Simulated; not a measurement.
# Quasi-harmonic thermodynamics of Ge (Germanium, Fd-3m), part 3 of 4

Wanted: α(T), C_P(T) and B(T) of Germanium in the quasi-harmonic approximation.

What experiment has found for this phase:
- volume expansion coefficient 16.2 1e-6/K, heat capacity C_P per formula unit 23.3 J/mol/K and bulk modulus 78 GPa near room temperature (given in “High-Throughput Prediction of Finite-Temperature Properties using the Quasi-Harmonic Approximation”, 2016, arXiv:1603.06924)

DFT PBEsol, scalar-relativistic, plane waves, PAW.

So far, principal linear expansion coefficients at 298 K (× 1e-6/K): step 5 (the quasi-harmonic study, cutoff 487.2 eV, k-mesh 16×16×16) 4.83. Also isothermal bulk modulus at 298 K (GPa): step 5 64.0. The relaxed cell has a = 5.676 Å (conventional setting).

### 7. The quasi-harmonic study, k-mesh 12×12×12, q-mesh 4×4×4

The study relaxes the crystal at several strains, solves the phonons on some of them and minimises the free energy at each temperature (static energy, vibrations, the electrons in a metal, and PV under a set pressure); the q-mesh sets how far the force constants reach.

This step: DFT PBEsol, scalar-relativistic, plane waves, PAW.

Input file input.yaml:

```yaml
crystal:
  lattice:
    - [0.0, 2.8378824038, 2.8378824038]
    - [2.8378824038, 0.0, 2.8378824038]
    - [2.8378824038, 2.8378824038, 0.0]
  atoms:
    - { symbol: Ge, position: [0.0, 0.0, 0.0] }
    - { symbol: Ge, position: [0.25, 0.25, 0.25] }
kpoints:
  mp_grid: { grid: [12, 12, 12] }
hamiltonian:
  xc: pbesol
scf:
  occupations: { method: methfessel_paxton, width: 0.2 }
  lower_state_search: "off"
output:
  eigenvalues: true
phonons:
  method: dfpt
  qmesh: [4, 4, 4]
  temperatures: { t_max: 1200.0, t_step: 50 }
  thermal_expansion: {}
```

Launch:

```sh
$ dft run input.yaml --threads 8 --pin off --max-ram 16384MiB --backend cpu --events-out ev --progress --plain --runs-dir out
```

Numbers of over 12 decimals in the logs are rounded to 6 here.

Log:

```text
[...]
Crystal: 2 atoms, lattice volume = 45.710 Å³
Basis set: ecut = 487.2 eV, 1139 PW (Γ), exchange–correlation on 60×60×60 points (8 copies of the dense FFT grid, shifted against one another)
Bands: 18, of which v1, the nominal top of the filled ones, is band 14 counted from 1 (13 counted from 0)
Symmetry: 48 space group operations
[...]
k-points: 72 of 1728
[...]
SCF iter   1: F=—  HF=-8506.995919 eV  |F-HF|=—  |Δ(HF+E_count)|=         —  Δρ=2.62e-3  dr2=3.81e-3  ethr=1.77e-3  ⟨swp⟩=5.0  Hψ=5696  notcnv=0
[...]
SCF iter  10: F=-8506.994539 eV  HF=-8506.994539 eV  |F-HF|=0.00e0  |Δ(HF+E_count)|=  1.09e-11  S|Δr|=    0.00e0  Δρ=1.43e-8  dr2=5.21e-14  ethr=1.00e-12  ⟨swp⟩=5.0  Hψ=5269  notcnv=0
SCF 1 converged in 10 iterations: F = -8506.994539 eV  dr2 = 5.21e-14
[...]
relax step   1: F+E_penalty+E_count = -8506.99453924 eV  Δ(F+E_penalty+E_count) = +0.000e0 eV  max|allowed force component| = 9.252e-18 eV/Å  Δτ_max = 0.0000 Å  (10 SCF iters, accepted)
SCF converged after 10 iterations
[...]
Free energy (F): -8506.994539 eV
[...]
Internal energy: -8506.994700 eV  (E = F + TS)
E sigma→0 (E₀):  -8506.994580 eV
Entropy (-TS):   0.000161 eV (0.081 meV/atom)
Fermi energy:    8.314211 eV
[...]
--- Stress (GPa, compression-positive) ---
       -0.000486      -0.000000       0.000000
       -0.000000      -0.000486       0.000000
        0.000000      -0.000000      -0.000486
  P = ⅓ Tr σ = -0.0005 GPa (-0.005 kbar)
--- Band table (eV; the first three rows and the last of 72) ---
  k-point 0: bands = [... 10 lower, -4.4073, 8.2122, 8.3153, 8.3153, 8.3153, 10.8375, 10.8375, 10.8375]
  k-point 1: bands = [... 10 lower, -4.3230, 6.7372, 8.1495, 8.1495, 9.1989, 11.0588, 11.0588, 11.2104]
  k-point 2: bands = [... 10 lower, -4.0732, 5.1240, 7.7971, 7.7971, 9.1873, 11.5233, 11.5233, 12.3821]
  k-point 71: bands = [... 10 lower, -0.4527, -0.4527, 4.4237, 4.4237, 12.5583, 12.5583, 12.9416, 12.9416]
── thermal expansion: 3 new cells, 3 in all ──
thermal expansion: relaxation of cell 2
thermal expansion: relaxation of cell 3
── thermal expansion: 2 new cells, 5 in all ──
thermal expansion: relaxation of cell 4
thermal expansion: electrons of cell 4
thermal expansion: phonons of cell 4
thermal expansion: relaxation of cell 5
thermal expansion: electrons of cell 1
thermal expansion: electrons of cell 2
thermal expansion: electrons of cell 3
thermal expansion: electrons of cell 5
thermal expansion: phonons of cell 5
── thermal expansion: 5 new cells, 10 in all ──
thermal expansion: relaxation of cell 6
thermal expansion: relaxation of cell 7
thermal expansion: relaxation of cell 8
thermal expansion: relaxation of cell 9
thermal expansion: relaxation of cell 10
thermal expansion: electrons of cell 6
thermal expansion: electrons of cell 7
thermal expansion: electrons of cell 8
thermal expansion: electrons of cell 9
thermal expansion: electrons of cell 10
thermal expansion: phonons of cell 6
thermal expansion: phonons of cell 7
--- Relaxed structure (1 steps of the walk, 1 accepted, 0 SCFs on fresh bases) ---
  F+E_penalty+E_count = -8506.99453924 eV   max|allowed force component| = 9.252e-18 eV/Å
  atoms:
    - { symbol: Ge, position: [0.0, 0.0, 0.0] }
    - { symbol: Ge, position: [0.25, 0.25, 0.25] }
--- Thermal expansion: 10 cells in 3 rounds, 0 GPa ---
  no lower state was looked for at cell 4: scf.lower_state_search: off
  without vibrations: a 4.01341, b 4.01341, c 4.01341 Å, V 45.7117 Å³, B 66.93 GPa
  at 0 K: a 4.01878, b 4.01878, c 4.01878 Å, V 45.8953 Å³, B 65.95 GPa
  zero-point expansion: a +0.134, b +0.134, c +0.134, V +0.402 %
[...]
0.00    4.01878    4.01878    4.01878    45.8953 |    0.00    0.00    0.00    0.00 |   11.66 |     0.000     0.000 |    65.95    65.95
   150.00    4.01983    4.01983    4.01983    45.9313 |    4.75    4.75    4.75   14.26 |   18.19 |    37.955    37.900 |    65.20    65.30
   298.15    4.02345    4.02345    4.02345    46.0555 |    6.90    6.90    6.90   20.70 |       - |    46.501    46.276 |    63.75    64.06
   400.00    4.02640    4.02640    4.02640    46.1570 |    7.47    7.47    7.47   22.40 |   21.64 |    48.205    47.856 |    62.70    63.16
   550.00    4.03109    4.03109    4.03109    46.3183 |    8.01    8.01    8.01   24.03 |   22.66 |    49.397    48.856 |    61.13    61.81
   700.00    4.03607    4.03607    4.03607    46.4901 |    8.44    8.44    8.44   25.33 |   23.49 |    50.076    49.328 |    59.54    60.44
   850.00    4.04131    4.04131    4.04131    46.6713 |    8.85    8.85    8.85   26.54 |   24.23 |    50.587    49.613 |    57.94    59.07
  1000.00    4.04679    4.04679    4.04679    46.8617 |    9.25    9.25    9.25   27.75 |   24.94 |    51.048    49.824 |    56.31    57.70
  1150.00    4.05254    4.05254    4.05254    47.0616 |    9.67    9.67    9.67   29.00 |   25.64 |    51.510    50.011 |    54.67    56.31
  1200.00    4.05451    4.05451    4.05451    47.1304 |    9.81    9.81    9.81   29.43 |   25.88 |    51.669    50.073 |    54.12    55.85
[...]
vibrations' free energy: its fit passes through its cells
[...]
free energies summed between the sampled wave vectors
[...]
no band gap in 2 cells: 7, 10, and one in the others
```

Wall time 11 min (8 threads of Arm Neoverse V1, shared host); peak memory 3.9 GiB.

Numbers from this step:

```
pressure                                         : -4.86e-4 GPa
volume expansion coefficient at 298 K            : 20.70 1e-6/K
C_P at 298 K                                     : 23.25 J/mol-atom/K
entropy at 298 K                                 : 32.57 J/mol-atom/K
isothermal bulk modulus at 298 K                 : 63.75 GPa
Grüneisen parameter at 298 K                     : 0.7908
volume at 298 K                                  : 23.03 Å³/atom
principal linear expansion coefficients at 298 K : 6.899, 6.899, 6.899 1e-6/K
```

Strained cells of the study; zero-point energy where phonons were solved; the pressures are stresses at a fixed cutoff and can carry an offset from the finite basis. Expansion cells, by row:

```csv
cell,|a| (Å),|b| (Å),|c| (Å),V (Å³/atom),E - E_lowest (meV/atom),"pressure, compression positive (GPa)",gap (eV),zero-point energy (meV/atom)
1,4.013,4.013,4.013,22.86,0.001,-0.023,1.78e-15,-
2,4.045,4.045,4.045,23.41,2.668,-1.534,3.55e-15,-
3,3.982,3.982,3.982,22.32,2.771,1.66,0.1139,-
4,4.014,4.014,4.014,22.86,0,-0.038,1.78e-15,34.17
5,4.034,4.034,4.034,23.2,1.087,-1.002,7.11e-15,33.6
6,4.049,4.049,4.049,23.47,3.303,-1.696,1.07e-14,33.16
7,4.067,4.067,4.067,23.78,7.305,-2.448,-,32.66
8,3.974,3.974,3.974,22.19,4.3,2.1,0.1671,-
9,3.994,3.994,3.994,22.52,1.045,0.991,0.03022,-
10,4.094,4.094,4.094,24.26,16.08,-3.483,-,-
```

Quasi-harmonic; a, b, c are the run's own cell vectors. Expansion, by row:

```csv
T (K),a (Å),b (Å),c (Å),alpha (deg),beta (deg),gamma (deg),cell volume (Å³/cell),alpha_a (1e-6/K),alpha_b (1e-6/K),alpha_c (1e-6/K),alpha_V (1e-6/K),C_P (J/mol-atom/K),C_V (J/mol-atom/K),S (J/mol-atom/K),B_T (GPa),B_S (GPa),Grueneisen,extrapolation,fit error (1e-6/K)
0,4.019,4.019,4.019,60,60,60,45.9,0,0,0,0,0,0,0,65.95,65.95,-,0,0
50,4.019,4.019,4.019,60,60,60,45.89,0.16,0.16,0.16,0.47,6.861,6.861,3.746,65.89,65.89,0.062,0,0
100,4.019,4.019,4.019,60,60,60,45.9,2.79,2.79,2.79,8.36,14.53,14.52,11,65.61,65.64,0.522,0,0
150,4.02,4.02,4.02,60,60,60,45.93,4.75,4.75,4.75,14.26,18.98,18.95,17.84,65.2,65.3,0.678,0,0
200,4.021,4.021,4.021,60,60,60,45.97,5.84,5.84,5.84,17.52,21.26,21.21,23.64,64.73,64.9,0.74,0,0.01
250,4.022,4.022,4.022,60,60,60,46.01,6.49,6.49,6.49,19.46,22.52,22.43,28.53,64.24,64.48,0.772,0,0.01
298.1,4.023,4.023,4.023,60,60,60,46.06,6.9,6.9,6.9,20.7,23.25,23.14,32.57,63.75,64.06,0.791,0,0.01
300,4.024,4.024,4.024,60,60,60,46.06,6.91,6.91,6.91,20.74,23.27,23.16,32.71,63.73,64.05,0.791,0,0.01
350,4.025,4.025,4.025,60,60,60,46.11,7.22,7.22,7.22,21.67,23.76,23.62,36.34,63.22,63.6,0.805,0,0.01
400,4.026,4.026,4.026,60,60,60,46.16,7.47,7.47,7.47,22.4,24.1,23.93,39.53,62.7,63.16,0.816,0,0.01
450,4.028,4.028,4.028,60,60,60,46.21,7.67,7.67,7.67,23.01,24.35,24.15,42.39,62.18,62.71,0.824,0,0.01
500,4.029,4.029,4.029,60,60,60,46.26,7.85,7.85,7.85,23.54,24.54,24.31,44.97,61.65,62.26,0.832,0,0.01
550,4.031,4.031,4.031,60,60,60,46.32,8.01,8.01,8.01,24.03,24.7,24.43,47.31,61.13,61.81,0.838,0,0.02
600,4.033,4.033,4.033,60,60,60,46.37,8.16,8.16,8.16,24.48,24.83,24.52,49.47,60.6,61.35,0.845,0,0.02
650,4.034,4.034,4.034,60,60,60,46.43,8.3,8.3,8.3,24.91,24.94,24.6,51.46,60.07,60.9,0.85,0,0.02
700,4.036,4.036,4.036,60,60,60,46.49,8.44,8.44,8.44,25.33,25.04,24.66,53.31,59.54,60.44,0.856,0,0.02
750,4.038,4.038,4.038,60,60,60,46.55,8.58,8.58,8.58,25.73,25.13,24.72,55.04,59.01,59.99,0.861,0,0.02
800,4.04,4.04,4.04,60,60,60,46.61,8.71,8.71,8.71,26.14,25.21,24.77,56.67,58.47,59.53,0.866,0,0.01
850,4.041,4.041,4.041,60,60,60,46.67,8.85,8.85,8.85,26.54,25.29,24.81,58.2,57.94,59.07,0.871,0,0.01
900,4.043,4.043,4.043,60,60,60,46.73,8.98,8.98,8.98,26.94,25.37,24.84,59.65,57.4,58.62,0.876,0,0.01
950,4.045,4.045,4.045,60,60,60,46.8,9.11,9.11,9.11,27.34,25.45,24.88,61.02,56.86,58.16,0.88,0,0.01
1000,4.047,4.047,4.047,60,60,60,46.86,9.25,9.25,9.25,27.75,25.52,24.91,62.33,56.31,57.7,0.885,0,0.02
1050,4.049,4.049,4.049,60,60,60,46.93,9.39,9.39,9.39,28.16,25.6,24.94,63.57,55.77,57.24,0.89,0,0.02
1100,4.051,4.051,4.051,60,60,60,46.99,9.53,9.53,9.53,28.58,25.68,24.98,64.77,55.22,56.78,0.894,0,0.03
1150,4.053,4.053,4.053,60,60,60,47.06,9.67,9.67,9.67,29,25.75,25.01,65.91,54.67,56.31,0.899,0,0.03
1200,4.055,4.055,4.055,60,60,60,47.13,9.81,9.81,9.81,29.43,25.84,25.04,67.01,54.12,55.85,0.903,0,0.04
```

The expansion coefficient by temperature; values in 1e-6/K:

```csv
temperature (K),volume,principal 1
0,0,0
50,0.47,0.16
100,8.36,2.79
150,14.3,4.75
200,17.5,5.84
250,19.5,6.49
298,20.7,6.9
300,20.7,6.91
350,21.7,7.22
400,22.4,7.47
450,23.0,7.67
500,23.5,7.85
550,24.0,8.01
600,24.5,8.16
650,24.9,8.3
700,25.3,8.44
750,25.7,8.58
800,26.1,8.71
850,26.5,8.85
900,26.9,8.98
950,27.3,9.11
1000,27.8,9.25
1050,28.2,9.39
1100,28.6,9.53
1150,29,9.67
1200,29.4,9.81
```

Changing the q-mesh (2×2×2 → 4×4×4) and the k-mesh (16×16×16 → 12×12×12) takes the volume expansion at 298 K from 14.5 to 20.7 × 10⁻⁶/K and B_T from 64.0 to 63.8 GPa.

### 8. A new level, relaxed again

The functional, the potentials or the cutoff change, so the crystal is relaxed again at the new setting.

input.yaml, the sections that differ from step 7:

```yaml
kpoints:
  mp_grid: { grid: [16, 16, 16] }
output:
  forces: true
  stress: true
  eigenvalues: true
basis:
  ecutwfc: 320.0
relax:
  adjacent_minimum: "off"
  f_tol: 0.001
  max_steps: 60
  cell: { stress_tol: 0.01 }
# crystal, hamiltonian, scf: as in step 7
# phonons: removed
```

A lower cutoff is cheaper; the question is how far the property drifts.

Log:

```text
Warning: basis.ecutwfc = 320 eV is below the records' recommended 420 eV, and the density's cutoff is lower with it unless basis.ecutrho_ratio is high enough to keep the records' density cutoff: compare with a run at a higher cutoff
[...]
Crystal: 2 atoms, lattice volume = 45.710 Å³
[...]
k-point 144: bands = [... 10 lower, -0.4554, -0.4554, 4.4212, 4.4212, 12.5563, 12.5563, 12.9417, 12.9417]
--- Relaxed structure (1 steps of the walk, 1 accepted, 1 SCFs on fresh bases) ---
[...]
cell:  # Å, volume = 45.7102 Å³
    - [0.0, 2.8378824038, 2.8378824038]
    - [2.8378824038, 0.0, 2.8378824038]
    - [2.8378824038, 2.8378824038, 0.0]
  atoms:
    - { symbol: Ge, position: [0.0, 0.0, 0.0] }
    - { symbol: Ge, position: [0.25, 0.25, 0.25] }
[key lines of the parts left out:]
SCF converged after 7 iterations
Free energy (F): -8506.899356 eV
Fermi energy:    8.331599 eV
P = ⅓ Tr σ = 0.0056 GPa (0.056 kbar)
```

It took 1.7 s on 8 threads; peak memory 0.41 GiB; 11 s of CPU time.

Little changed from the start: no atom moved by 0.005 Å and no cell edge by 0.1 %.

This step gave:

```
pressure : 0.005589 GPa
```

The residual pressure is 0.0056 GPa, small enough for phonons.

### 9. The quasi-harmonic study, cutoff 320 eV, q-mesh 4×4×4

The study relaxes the crystal at several strains, solves the phonons on some of them and minimises the free energy at each temperature (static energy, vibrations, the electrons in a metal, and PV under a set pressure); the q-mesh sets how far the force constants reach.

input.yaml, the sections that differ from step 8:

```yaml
output:
  eigenvalues: true
phonons:
  method: dfpt
  qmesh: [4, 4, 4]
  temperatures: { t_max: 1200.0, t_step: 50 }
  thermal_expansion: {}
# crystal, kpoints, hamiltonian, scf, basis: as in step 8
# relax: removed
```

Log:

```text
[...]
Warning: basis.ecutrho_ratio = 4 (ecutrho = 1280 eV) is below the records' recommended 1680 eV
[...]
Crystal: 2 atoms, lattice volume = 45.710 Å³
Basis set: ecut = 320 eV, 609 PW (Γ), exchange–correlation on 48×48×48 points (8 copies of the dense FFT grid, shifted against one another)
[...]
scattered_undisplaced_shifts: the energies of the phonon calculations with no ion displaced, minus the static ones, do not follow the volume (cell 4 +0.00, cell 5 +8.43, cell 6 +16.07, cell 7 +25.92 meV an atom). One lies 2.01 meV an atom off the line through the others, and one 0.59 off that through all. In a new run, set SCF settings or starting moments that lead all calculations to one electronic state, or raise basis.ecutwfc if it is too low to compare them
[key lines of the parts left out:]
SCF converged after 9 iterations
Free energy (F): -8506.899356 eV
Fermi energy:    8.331599 eV
P = ⅓ Tr σ = 0.0056 GPa (0.056 kbar)
```

The job ended after 19 min (8 threads; peak memory 5.7 GiB).

Changing the k-mesh (12×12×12 → 16×16×16) and the cutoff (487.2 → 320 eV) takes the volume expansion at 298 K from 20.7 to 21.1 × 10⁻⁶/K and B_T from 63.8 to 63.7 GPa.

(Continued in part 4 of 4.)

[Logs are printed without paths, hosts, clocks, repeated set-up lines and the standing remarks that a program may print on its own settings, such as how far it seeks lower states.]

[Hosts, paths, dates, database ids (printed as entryN), source tags and the programs' standing remarks are cut or masked in the printed files.]

[A step with changed settings may run another functional than the one named; its input shows which.]
